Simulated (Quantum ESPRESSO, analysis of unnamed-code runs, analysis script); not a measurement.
# Calculated records

Where Nb_Sn puts its levels in SnO2 (P4_2/mnm) (Quantum ESPRESSO). The cell holds 72 atoms: 23 Sn, 48 O and 1 Nb. Cell: a = 9.545 Å, b = 9.545 Å, c = 9.642 Å, α = 90.0°, β = 90.0°, γ = 90.0°. It derives from SnO2 (space group P4_2/mnm). Nearest the centre at fractional (0.500, 0.500, 0.667): Nb68 at 0.01 Å, O51 at 1.99 Å, O34 at 1.99 Å, O45 at 1.99 Å, O28 at 1.99 Å, O71 at 2.01 Å, O18 at 2.01 Å, Sn56 at 3.22 Å. The calculation used Quantum ESPRESSO plane-wave DFT, PBEsol, GBRV 1.5 PBEsol potentials; relaxation of all atoms of a defect supercell (and 2 further levels or steps) in Quantum ESPRESSO 7.5 and analysis script, with k points one point (1/4, 1/4, 1/4), cutoff 544.228 eV, 316 bands, valence Sn: 14.0, O: 6.0, Nb: 13.0 e, potential kinds Sn: us, O: us, Nb: us, pp set GBRV 1.5 PBEsol, ecut scale 0.9, cell from relaxed with Quantum ESPRESSO at this level in an earlier run in one of its runs. The gap of the host is 0.90 eV and the formation energy at charge plus 1, Fermi level at the valence top, the exchanged atoms from their elements is -4.49 eV. It took 2 runs, 24 min in all on 4 MPI ranks of Arm Neoverse V1, shared host (the runs of this entry). With Quantum ESPRESSO, Nb_Sn has no stable level inside the gap between charges 0 and +1 (the lowest state changes at (+1/0) 1.96 eV), in a gap of 0.90 eV. The largest correction, 0.177 eV at charge +1, is 0.174 eV from the point charge and 0.003 eV from the shift. The program's warnings: SCF correction compared to forces is large and the system is metallic, specify occupations. Of the steps between neighbouring charges, (+1/0) (1.96 eV) lies outside the gap. Where such a step puts a carrier into a host band, it costs more at these k-points than at the band edge (no band-filling term is applied), and its value means little; where the carrier stays bound, the too small gap or a large relaxation puts the step outside. Keep in mind: one k-point off the zone centre stands for the whole zone; PBEsol makes the gap too small and tends to spread out bound carriers; spin–orbit coupling, which can matter with heavy atoms, is left out.

[Hosts, paths, dates, database ids (printed as entryN), source tags and the programs' standing remarks are cut or masked in the printed files.]
